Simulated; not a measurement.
**MgAl2C2 (P-3m1) (90 atoms): support functions against a reference**

Aim: test how closely localised support functions follow the reference on MgAl2C2 (P-3m1) (90 atoms), and at what cost. A setting counts as converged where the r.m.s. difference of forces stays under 1 % of the r.m.s. force.

Main program and level: unnamed code; Kohn-Sham DFT, PBE, PAW (set soft_2), plane waves.

Report form: the programs' logs are mostly left out.

### 1. The structure

The cell holds 90 atoms: 18 Mg, 36 Al and 36 C. Cell: a = 10.131 Å, b = 10.131 Å, c = 11.634 Å, α = 90.0°, β = 90.0°, γ = 120.0°. It derives from MgAl2C2 (P-3m1), repeated 3×3×2. MgAl2C2, space group P-3m1, structure from the Crystallography Open Database, 3 x 3 x 2 conventional cells; every coordinate displaced by a Gaussian of 0.01 Å.

### 2. Plane-wave single point

The first run fixes the reference, at a cutoff of 420 eV.

Input file input.yaml:

```yaml
crystal:
  lattice:
    - [10.131, 0.0, 0.0]
    - [-5.0655, 8.7737, 0.0]
    - [0.0, 0.0, 11.634]
  atoms:
    - { symbol: Mg, position: [0.00171, 0.99747, 0.0003] }
    - { symbol: Al, position: [0.1116, 0.22258, 0.18836] }
    - { symbol: Al, position: [0.22396, 0.11174, 0.31083] }
    - { symbol: C, position: [0.10928, 0.22325, 0.36899] }
    - { symbol: C, position: [0.2228, 0.11123, 0.13245] }
    - { symbol: Mg, position: [0.00155, 0.00091, 0.49833] }
    - { symbol: Al, position: [0.11048, 0.22284, 0.68871] }
    - { symbol: Al, position: [0.22067, 0.11159, 0.81171] }
[... 78 atom lines left out ...]
    - { symbol: Al, position: [0.77706, 0.88716, 0.6881] }
    - { symbol: Al, position: [0.88789, 0.77665, 0.81072] }
    - { symbol: C, position: [0.77737, 0.88891, 0.8674] }
    - { symbol: C, position: [0.88924, 0.77709, 0.63389] }
kpoints:
  mp_grid: { grid: [2, 2, 1] }
hamiltonian:
  xc: pbe
scf:
  occupations: { method: fermi_dirac, width: 0.025 }
output:
  forces: true
  stress: true
  populations: true
  dos:
    method: { smearing: { sigma: 0.15 } }
    de: 0.1
    projected: { site_lists: { Al: [Al], C: [C], Mg: [Mg] } }
  eigenvalues: true
  write_density: true
  write_potential: true
  volumetric_format: npy
```

On the command line:

```console
$ dft run input.yaml --threads 4 --pin off --max-ram 8192MiB --backend cpu --events-out ev --progress --plain --runs-dir out
```

The job ended after 29 s (4 threads of Intel Xeon Platinum 8488C (Sapphire Rapids), shared host; peak memory 5.5 GiB; 1.9 min of CPU time).

Numbers from this run:

| Quantity | Value |
| --- | --- |
| free energy | -63008.8594 eV |
| free energy per atom | -700.0984 eV/atom |
| SCF cycles | 7 |
| pressure | 3.045 GPa |
| r.m.s. force component | 1.174 eV/Å |
| longest force | 3.397 eV/Å |
| Fermi energy | 9.364 eV |
| gap (highest filled to lowest empty level) | 1.681 eV |
| spilling of the projection | 0.009621 |

The r.m.s. force component of 1.2 eV/Å sets the scale for the differences below.

### 3. Support functions medium

With localised support functions most steps grow linearly with size, though the diagonalisation grows faster unless the density matrix is cut; this run measures error and cost at this size. The level medium gives here a grid of 48×48×54 points and a radius of 3.53 Å.

This step: Kohn-Sham DFT, PBE, PAW (set soft_2), localised support functions (medium).

input.yaml, the sections that differ from step 2:

```yaml
scf:
  occupations: { method: fermi_dirac, width: 0.025 }
  eigensolver: { kind: { support_functions: { accuracy: medium } } }
  max_iter: 150
output:
  forces: true
# crystal, kpoints, hamiltonian: as in step 2
```

The job ended after 55 s (4 threads; peak memory 2.7 GiB).

The program notes that the band table was not solved further than the SCF left it and it switched symmetry off.

Keys that differ from the reference: support_functions.accuracy = "medium" and scf.max_iter = 150.

Forces differ from the reference by 0.23 meV/Å r.m.s., 0.019 % of their size, well within a tolerance of 1 %; the energy by -1.6 meV/atom. It took 55 s and 10 cycles; the reference's time can't be set against it, since the two runs asked for unlike analyses.

### 4. Support functions low

The level low is asked for. Here it resolves to the same grid and radius as in the run with support functions medium, so the basis is not new.

This step: Kohn-Sham DFT, PBE, PAW (set soft_2), localised support functions (low).

input.yaml, the sections that differ from step 3:

```yaml
scf:
  occupations: { method: fermi_dirac, width: 0.025 }
  eigensolver: { kind: { support_functions: { accuracy: low } } }
  max_iter: 150
# crystal, kpoints, hamiltonian, output: as in step 3
```

It took 51 s on 4 threads; peak memory 2.7 GiB; 3.1 min of CPU time.

Keys that differ from the reference: support_functions.accuracy = "low" and scf.max_iter = 150.

Forces differ from the reference by 0.25 meV/Å r.m.s., 0.021 % of their size, well within a tolerance of 1 %; the energy by -1.6 meV/atom. It took 51 s and 9 cycles; the reference's time can't be set against it, since the two runs asked for unlike analyses.

### 5. Support functions medium, radius 3.43 Å

The radius confines each support function; a larger one gives more freedom and more work per atom.

This step: Kohn-Sham DFT, PBE, PAW (set soft_2), localised support functions (medium).

input.yaml, the sections that differ from step 4:

```yaml
scf:
  occupations: { method: fermi_dirac, width: 0.025 }
  eigensolver: { kind: { support_functions: { accuracy: medium, radius: 3.43 } } }
  max_iter: 150
# crystal, kpoints, hamiltonian, output: as in step 4
```

Elapsed: 52 s, on 4 threads; peak memory 2.6 GiB; 3.1 min of CPU time.

Keys that differ from the reference: support_functions.accuracy = "medium", support_functions.radius = 3.43 and scf.max_iter = 150.

Forces differ from the reference by 0.24 meV/Å r.m.s., 0.021 % of their size, well within a tolerance of 1 %; the energy by -1.5 meV/atom. It took 52 s and 10 cycles; the reference's time can't be set against it, since the two runs asked for unlike analyses.

### 6. Support functions medium, radius 3.71 Å

input.yaml, the sections that differ from step 5:

```yaml
scf:
  occupations: { method: fermi_dirac, width: 0.025 }
  eigensolver: { kind: { support_functions: { accuracy: medium, radius: 3.71 } } }
  max_iter: 150
# crystal, kpoints, hamiltonian, output: as in step 5
```

It took 58 s on 4 threads; peak memory 2.9 GiB.

Keys that differ from the reference: support_functions.accuracy = "medium", support_functions.radius = 3.71 and scf.max_iter = 150.

Forces differ from the reference by 0.18 meV/Å r.m.s., 0.016 % of their size, well within a tolerance of 1 %; the energy by -1.6 meV/atom. It took 58 s and 10 cycles; the reference's time can't be set against it, since the two runs asked for unlike analyses.

### 7. Support functions medium, radius 3.95 Å

input.yaml, the sections that differ from step 6:

```yaml
scf:
  occupations: { method: fermi_dirac, width: 0.025 }
  eigensolver: { kind: { support_functions: { accuracy: medium, radius: 3.95 } } }
  max_iter: 150
# crystal, kpoints, hamiltonian, output: as in step 6
```

It took 75 s on 4 threads; peak memory 3.2 GiB; 4.7 min of CPU time.

Keys that differ from the reference: support_functions.accuracy = "medium", support_functions.radius = 3.95 and scf.max_iter = 150.

Forces differ from the reference by 0.15 meV/Å r.m.s., 0.013 % of their size, well within a tolerance of 1 %; the energy by -1.6 meV/atom. It took 75 s and 10 cycles; the reference's time can't be set against it, since the two runs asked for unlike analyses.

### 8. All settings compared

Each row is set against the plane-wave reference (Kohn-Sham DFT, PBE, PAW (set soft_2), plane waves; r.m.s. force component 1.17 eV/Å). Energies are set beside the reference only for runs with its functional, potentials and electron count. Times are for 4 threads of Intel Xeon Platinum 8488C (Sapphire Rapids), shared host. The reference's time includes the DOS, the stress and grids, which some other runs skip.

```csv
run,"Δ force, r.m.s. (meV/Å)",share of r.m.s. force (%),Δ energy (meV/atom),Δ gap (eV),cycles,time,host memory (GiB)
reference,-,-,-,-,7,29 s,5.5
support functions medium,0.227,0.0193,-1.55,0.0011,10,55 s,2.7
support functions low,0.247,0.0211,-1.55,0.0011,9,51 s,2.7
"support functions medium, radius 3.43 Å",0.243,0.0207,-1.55,0.0015,10,52 s,2.6
"support functions medium, radius 3.71 Å",0.185,0.0158,-1.55,7.0e-4,10,58 s,2.9
"support functions medium, radius 3.95 Å",0.149,0.0127,-1.55,3.0e-4,10,75 s,3.2
```

### 9. What the reference run shows

The comparisons rest on this run, so its electronic structure is set out here.

Length of the force by element:

| element | coordination | atoms | mean length of the force (eV/Å) | spread | least | most |
| --- | --- | --- | --- | --- | --- | --- |
| Al | all | 36 | 3.09 | 0.172 | 2.74 | 3.40 |
| C | all | 36 | 0.844 | 0.134 | 0.466 | 1.21 |
| Mg | all | 18 | 0.099 | 0.0451 | 0.0187 | 0.191 |

Löwdin charges by element (they lack the spilled electrons, 0.046 e an atom on average):

```
element  coordination  atoms  mean charge (e)  spread  least   most
     Al           all     36            0.621  0.0043  0.613  0.629
      C           all     36            -1.31  0.0033  -1.32  -1.30
     Mg           all     18             1.61  0.0011   1.61   1.61
```

Density of states as counts of states in windows of 1 eV (from the Fermi level), total and the larger projections:

```
from (eV)  to (eV)  total   C p  Al p  Al s   C s  Mg s
      -14      -13    9.3   0.5   2.2   2.9   3.2   0.5
      -13      -12   11.3   0.6   3.9   2.2   4.3   0.3
      -12      -11   26.9   0.9   9.8   2.6  13.0   0.6
      -11      -10   23.5   0.3   8.5   0.3  14.1   0.1
      -10       -8    0.0   0.0   0.0   0.0   0.0   0.0
       -8       -7    4.0   1.9   1.1   0.6   0.3   0.2
       -7       -6   32.7  16.5   7.4   4.9   2.0   1.7
       -6       -5   23.8  13.0   3.4   3.6   2.7   0.9
       -5       -4   36.9  20.7   8.8   2.1   3.6   1.2
       -4       -3   25.7  16.6   6.6   0.6   1.0   0.4
       -3       -2   59.4  44.1   9.3   1.5   1.9   1.0
       -2       -1   30.1  26.1   2.4   0.2   0.3   0.2
       -1        0    3.4   3.2   0.1   0.0   0.0   0.0
        0        1    2.1   0.2   1.0   0.1   0.5   0.0
        1        2   15.6   2.6   6.2   0.9   2.1   1.5
        2        3   11.6   2.3   3.8   0.7   1.3   1.8
        3        4   38.7   4.8  12.7   5.3   5.6   4.5
        4        5   28.7   3.7   8.7   4.2   3.4   2.5
```

Between -26 and -14 eV lie 1 more states.

The stored curve holds about 288 of the 432 electrons; the rest, give or take the few that broadening carries across the Fermi level, lie in deeper levels below its range.

The levels nearest the highest filled one (over half full), pooled over k-points and spins:

| level less the highest filled one (eV) | occupation |
| --- | --- |
| -0.161 | 2 |
| -0.154 | 2 |
| -0.151 | 2 |
| -0.147 | 2 |
| -0.0049 | 2 |
| 0 | 2 |
| 1.68 | 0 |
| 1.68 | 0 |
| 1.68 | 0 |
| 1.85 | 0 |
| 1.85 | 0 |
| 1.85 | 0 |

Valence density in the ac plane at fractional y = 0.110, with atoms of Al and C within 0.2 Å of it. It is the smooth field of the valence electrons, not physical close to the nuclei.

Values in e/Å³, 13 rows by 16 columns, each cell a mean:
```
0.2 0.2 0.1 0.1 0.1 0.1 0.2 0.1 0.1 0.1 0.1 0.2 0.2 0.1 0.1 0.1
0.3 0.4 0.2 0.1 0.2 0.3 0.4 0.3 0.2 0.1 0.3 0.4 0.3 0.2 0.1 0.2
0.3 0.3 0.2 0.1 0.2 0.3 0.3 0.3 0.1 0.1 0.2 0.3 0.3 0.2 0.1 0.2
0.2 0.2 0.4 0.5 0.4 0.2 0.2 0.3 0.5 0.5 0.3 0.2 0.2 0.4 0.5 0.4
0.2 0.2 0.8 1.5 1.1 0.3 0.2 0.5 1.4 1.4 0.5 0.2 0.3 1.1 1.6 0.8
0.1 0.1 0.4 0.8 0.5 0.2 0.1 0.3 0.7 0.7 0.3 0.1 0.2 0.5 0.8 0.4
0.1 0.1 0.1 0.1 0.1 0.1 0.1 0.1 0.1 0.1 0.1 0.1 0.1 0.1 0.1 0.1
0.3 0.3 0.2 0.1 0.1 0.2 0.3 0.2 0.1 0.1 0.2 0.3 0.2 0.2 0.1 0.2
0.3 0.3 0.2 0.1 0.2 0.3 0.4 0.3 0.1 0.1 0.3 0.3 0.3 0.2 0.1 0.2
0.2 0.2 0.2 0.2 0.2 0.2 0.2 0.2 0.2 0.2 0.2 0.2 0.2 0.2 0.2 0.2
0.2 0.2 0.6 1.1 0.8 0.3 0.2 0.4 1.0 1.0 0.4 0.2 0.3 0.8 1.1 0.6
0.2 0.2 0.7 1.4 1.0 0.3 0.2 0.4 1.3 1.3 0.5 0.2 0.3 0.9 1.4 0.8
0.1 0.1 0.2 0.3 0.2 0.1 0.1 0.1 0.2 0.2 0.1 0.1 0.1 0.2 0.3 0.2
```
Columns run along a (10.1 Å), rows up along c (11.6 Å). Atoms in or near the plane, at fractional coordinates: Al at (0.22, 0.31), C at (0.22, 0.13), Al at (0.22, 0.81), C at (0.22, 0.63), Al at (0.55, 0.31), C at (0.55, 0.13), Al at (0.56, 0.81), C at (0.55, 0.63), Al at (0.89, 0.31), C at (0.89, 0.13), Al at (0.89, 0.81), C at (0.89, 0.63).

Electrostatic potential energy in the ac plane at fractional y = 0.110, with atoms of Al and C within 0.2 Å of it. With pseudopotentials it is smooth inside the atoms' cores, unlike the true potential.

Ten even steps from '0' (-35 eV) to '9' (11 eV), each cell a mean:
```
9889999999889999999888999999
9999999999999999999999999999
9999876789999976789999987679
9998667668999766668999866667
9998678668998668757999767866
8998766678998766668999866667
8888887888888887888888888788
8788853588878863489878974469
9899700179989820059989940028
9999841489999952389999973259
9999999999989999999989999999
8889999999888999999888999999
8889999999888999999888999999
9999999999999999999999999999
9999876789999976789999987779
9998667668999767668999866667
9998678768998668757999767866
8998766678998766668999866667
8888887888888887888888887788
8788853588878863489878884369
9899700179889820059989950028
9999841489999952279999972259
9999999999989999999989999999
8889999998888999999888999999
```
Columns run along a (10.1 Å; values clipped at the 3rd and 97th percentile), rows up along c (11.6 Å). Atoms in or near the plane, at fractional coordinates: Al at (0.22, 0.31), C at (0.22, 0.13), Al at (0.22, 0.81), C at (0.22, 0.63), Al at (0.55, 0.31), C at (0.55, 0.13), Al at (0.56, 0.81), C at (0.55, 0.63), Al at (0.89, 0.31), C at (0.89, 0.13), Al at (0.89, 0.81), C at (0.89, 0.63).

Mean Löwdin charges: Al +0.62, C -1.31, Mg +1.61 e (they miss 0.96 % of the electrons, so they add up to more than the cell's charge). The largest share in the top eV of filled states is C p (92 % of the projected weight), and in the lowest eV of empty states Al p (49 % of the projected weight).

### 10. Structure statistics

Bonds and neighbours are counted at the geometry of the runs.

Density 2.96 g/cm³, 11.49 Å³ an atom.

g(r), total and by pair (bins of 0.2 Å):

```
r (Å)  total  Al-Al   Al-C  Al-Mg   C-C  C-Mg  Mg-Mg
 2.00   3.38   0.00  10.55   0.00  0.00  0.00   0.00
 2.20   0.07   0.00   0.21   0.00  0.00  0.00   0.00
 2.40   2.40   5.87   0.00   0.00  0.00  9.15   0.00
 2.60   0.32   0.00   0.00   0.00  0.00  1.99   0.00
 2.80   0.00   0.00   0.00   0.00  0.00  0.00   0.00
 3.00   1.27   0.00   0.00   8.00  0.00  0.00   0.00
 3.20   0.00   0.00   0.00   0.00  0.00  0.00   0.00
 3.40   2.89   5.99   0.00   0.00  9.03  0.00  12.06
 3.60   0.41   0.00   0.00   0.00  2.58  0.00   0.00
 3.80   0.26   0.00   0.82   0.00  0.00  0.00   0.00
 4.00   2.21   0.00   6.52   0.69  0.00  0.00   0.00
 4.20   1.48   1.99   0.00   3.36  0.00  3.91   0.00
 4.40   0.54   0.00   0.00   3.33  0.00  0.00   0.00
 4.60   0.29   0.00   0.00   0.09  0.00  1.72   0.00
 4.80   0.70   1.48   0.00   0.00  1.51  1.40   0.00
 5.00   1.09   0.00   2.71   0.00  1.39  0.00   0.00
 5.20   0.83   0.00   2.54   0.14  0.00  0.00   0.00
 5.40   1.55   2.40   0.13   2.28  0.00  4.74   0.00
 5.60   1.02   0.00   1.00   4.36  0.00  0.00   0.00
 5.80   1.88   3.66   0.00   0.00  4.69  2.05   5.35
 6.00   0.31   0.02   0.00   0.00  1.89  0.00   0.00
 6.20   0.81   0.00   1.77   1.47  0.00  0.00   0.00
 6.40   0.57   0.00   0.81   1.99  0.00  0.00   0.00
 6.60   0.27   0.06   0.01   0.00  0.10  1.43   0.23
 6.80   2.52   5.96   0.75   0.00  4.43  1.63   8.85
 7.00   1.33   0.00   4.15   0.00  0.00  0.00   0.00
 7.20   0.86   1.33   0.71   0.00  0.00  2.65   0.00
 7.40   0.64   0.25   0.61   2.52  0.00  0.00   0.00
```

Bonds by pair of elements; cutoffs follow the first minimum of g(r), held within bounds set by covalent radii, and pairs that aren't listed don't count as bonded:

| pair A-B | cutoff (Å) | bonds | mean length (Å) | spread (Å) | shortest (Å) | B about A | A about B |
| --- | --- | --- | --- | --- | --- | --- | --- |
| Al-C | 2.48 | 144 | 2.06 | 0.017 | 2.02 | 4 | 4 |
| C-Mg | 2.89 | 108 | 2.49 | 0.015 | 2.45 | 3 | 6 |

How many atoms have how many bonded neighbours:

| element | mean | 4 | 6 | 7 |
| --- | --- | --- | --- | --- |
| Al | 4 | 36 | 0 | 0 |
| C | 7 | 0 | 0 | 36 |
| Mg | 6 | 0 | 18 | 0 |

With the cutoffs above, all Al atoms have 4, all C atoms have 7 and all Mg atoms have 6 bonded neighbours.

A closer look about Al28, which bears the longest force: 8 atoms, nearest first, numbered in the order of the input, with positions taken from that point.

```csv
atom,x,y,z,distance (Å),bonds,Löwdin charge (e),Fx,Fy,Fz (eV/Å)
Al28,0.00,0.00,0.00,0.00,4,0.61,0.08,0.18,3.39
C19,0.00,-1.94,0.65,2.05,7,-1.31,0.00,0.04,-0.66
C29,-1.69,0.98,0.69,2.07,7,-1.31,0.11,0.02,-1.07
C30,0.00,0.01,-2.08,2.08,7,-1.31,0.04,0.04,0.92
C59,1.70,1.00,0.66,2.08,7,-1.31,-0.29,-0.16,-0.78
Al17,-0.01,-1.94,-1.42,2.40,4,0.63,0.14,-0.25,-3.10
Al27,-1.67,0.99,-1.41,2.40,4,0.62,-0.30,0.15,-2.95
Al57,1.67,1.01,-1.41,2.41,4,0.62,0.21,-0.22,-3.12
```

The column of bonds counts only the pairs Al-C within 2.48 Å, C-Mg within 2.89 Å; other neighbours, such as metal atoms beside each other in a compound, aren't counted, and periodic images can show an atom twice.

### 11. Results

* free energy per atom: -700.0984 eV/atom
* density: 2.957 g/cm³
* pressure: 3.045 GPa
* r.m.s. force component: 1.174 eV/Å
* gap (highest filled to lowest empty level): 1.681 eV
* wall time of the 6 DFT runs: 5.4 min

**Reading.** Against plane waves at 420 eV, the forces differ by 0.23 meV/Å (0.019 %) with support functions medium, and by 0.15 meV/Å in the closest run (support functions medium, radius 3.95 Å). At 90 atoms the fastest of the runs at a preset level, support functions low, takes roughly 1.8 times the time of plane waves (whose run also made extra analyses, so the like-for-like ratio is larger), in 9 SCF cycles against 7. Differences between support functions and plane waves include what basis error the plane-wave run still has. As the radius goes from 3.43 to 3.95 Å, the force difference goes from 0.24 to 0.15 meV/Å, and the time from 52 s to 75 s.

Between filled and empty levels lie 1.68 eV on the run's k-points; the mesh holds the band edges only if they fold onto it, so the gap at this level can be narrower or closed, while semilocal functionals tend to narrow gaps against experiment. With the cutoffs above, all Al atoms have 4, all C atoms have 7 and all Mg atoms have 6 bonded neighbours.

What to keep in mind: The geometry starts from published positions, was displaced at random and isn't relaxed at this level: its force components are 1.2 eV/Å r.m.s. The stress is far from hydrostatic: its diagonal is 4.1, 4.1, 0.9 GPa, compression counted positive. The published positions, changed by the recipe (random displacements or longer bonds to H), lie far from the minimum at this level of theory. The pressure of 3.0 GPa belongs to a cell and atoms that aren't relaxed at this level.

[Logs are printed without paths, hosts, clocks, repeated set-up lines and the standing remarks that a program may print on its own settings, such as how far it seeks lower states.]

[Hosts, paths, dates, database ids (printed as entryN), source tags and the programs' standing remarks are cut or masked in the printed files.]
